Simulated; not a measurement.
# Slabs cut along (100) from LiF: ionisation potential against thickness (PBEsol, PAW set soft_1)

How thick must slabs cut along (100) from LiF be for steady band edges?

All values are computed: unnamed code, PBEsol, plane waves, PAW set soft_1, scalar-relativistic unless marked; slabs or sheets with vacuum, the vacuum level from the planar mean of the electrostatic potential. 1×1 cells on a fixed bulk lattice, relaxed; L is the slab's thickness including one mean plane spacing.

```
L (Å)  atoms  ionisation potential (eV)  affinity (eV)  gap (eV)
    8      8                       7.67           0.71      6.96
   12      ?                          ?              ?         ?
   16     16                       7.68           0.70      6.98
   20     20                       7.68           0.70      6.98
   24     24                       7.68           0.70      6.98
```

**Fit.** The shown values lie within 0.01 eV of their mean, 7.68 eV, with no steady drift. The mean serves as the estimate. The gap goes from 6.96 to 6.98 eV, so it doesn't close as confined bulk bands would. In the thickest slab the valence top (50 % in the top region, 0 % in the middle) and the lowest empty level (42 % in the top region, 0 % in the middle) keep to the faces, so a surface state forms that edge.

**The withheld row.** The prediction is the mean = 7.68 eV. The run gave atoms 12, ionisation potential 7.69 eV, affinity 0.70 eV, gap 6.99 eV. The miss in ionisation potential is +0.01 eV, within the scatter of the fitted rows.

Kohn–Sham gaps are too small, so the affinities are too large and the ionisation potentials usually too small; differences between like compounds are more trustworthy than the values.

Measured cost of this study's runs, whether or not they are used above (PBEsol, LiF, cutoff 420 eV), on shared hosts:

| run | atoms | k-mesh | hardware | wall time |
| --- | --- | --- | --- | --- |
| relaxation of atoms | 8 | 10×10×1 | 4 threads of Arm Neoverse V2 | 4.3 s |
| SCF, states at listed k-points and DOS | 8 | 12×12×1 | 4 threads of Arm Neoverse V2 | 3.9 s |
| relaxation of atoms | 12 | 10×10×1 | 4 threads of Arm Neoverse V2 | 8.8 s |
| SCF, states at listed k-points and DOS | 12 | 12×12×1 | 4 threads of Arm Neoverse V2 | 7 s |
| relaxation of atoms | 16 | 10×10×1 | 4 threads of Arm Neoverse V2 | 15 s |
| SCF, states at listed k-points and DOS | 16 | 12×12×1 | 4 threads of Arm Neoverse V2 | 13 s |
| relaxation of atoms | 20 | 10×10×1 | 4 threads of Arm Neoverse V1 | 29 s |
| SCF, states at listed k-points and DOS | 20 | 12×12×1 | 4 threads of Arm Neoverse V1 | 23 s |
| relaxation of atoms | 24 | 10×10×1 | 4 threads of Arm Neoverse V1 | 45 s |
| SCF, states at listed k-points and DOS | 24 | 12×12×1 | 4 threads of Arm Neoverse V1 | 35 s |

[Logs are printed without paths, hosts, clocks, repeated set-up lines and the standing remarks that a program may print on its own settings, such as how far it seeks lower states.]
